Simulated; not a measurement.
## PbS (Galena): pressure against volume, fitted and tested on a withheld row

The database entry behind the starting cell differs from later determinations by our own check (about 0.1 % short), so it need not match the best structure at ambient conditions.

System: PbS (Galena), 1 Pb and 1 S in the cell, space group Fm-3m. From the study “PbS (Galena, Fm-3m): phonons against volume”.

Method: DFT LDA, scalar-relativistic, plane waves, PAW. Settings shared by all rows: cutoff 420 eV, 12×12×12 k-mesh, Gaussian occupations, smearing width 0.01 eV. The gap is near zero in part of this series and the runs use smearing, so partly filled states at the band edge can make or hide a soft mode on these k-meshes; denser meshes were not tried.

Each row is one run; the cell is scaled evenly and the fractional positions agree within 0.0002.

Computed values, one withheld (times on 4 threads of Arm Neoverse V2, shared host):

```
volume (Å³/atom)  pressure (GPa)    time
          24.226           2.050  0.71 s
          24.601               ?  0.72 s
           25.35          -0.939   1.2 s
          25.725          -1.806  0.74 s
          26.224          -2.859  0.76 s
```

**Question.** What pressure should the row at volume = 24.601 Å³/atom hold? Fit a suitable law to the other rows.

**Law.** The bulk modulus is B = −dP/d ln V, and it changes with volume, so the pressure is fitted as a parabola in u = ln(V/25.35). In symbols, P = c0 + c1 u + c2 u², with pressure in GPa.

**Fit.** Least squares on 4 rows gives c0 = -0.94, c1 = -60.6062 and c2 = 117.403.

```
volume (Å³/atom)          u  computed      fit  computed − fit
          24.226  -0.045352     2.050   2.0501         -0.0001
           25.35          0    -0.939  -0.9400          0.0010
          25.725   0.014685    -1.806  -1.8047         -0.0013
          26.224   0.033896    -2.859  -2.8594          0.0004
```

At V = 25.35, where u = 0, the slope gives B = −dP/d ln V = 60.6 GPa. The fit crosses zero pressure at u = -0.0151, V = 24.97 Å³/atom.

**Prediction.** At volume = 24.601 Å³/atom, u = -0.029992, so the law predicts 0.9833 GPa. The computed value is 0.990 GPa, 0.0067 above the prediction (0.7 % of it). The row lies between fitted rows, so this is an interpolation.

[Logs are printed without paths, hosts, clocks, repeated set-up lines and the standing remarks that a program may print on its own settings, such as how far it seeks lower states.]

[Hosts, paths, dates, database ids (printed as entryN), source tags and the programs' standing remarks are cut or masked in the printed files.]

[A step with changed settings may run another functional than the one named; its input shows which.]
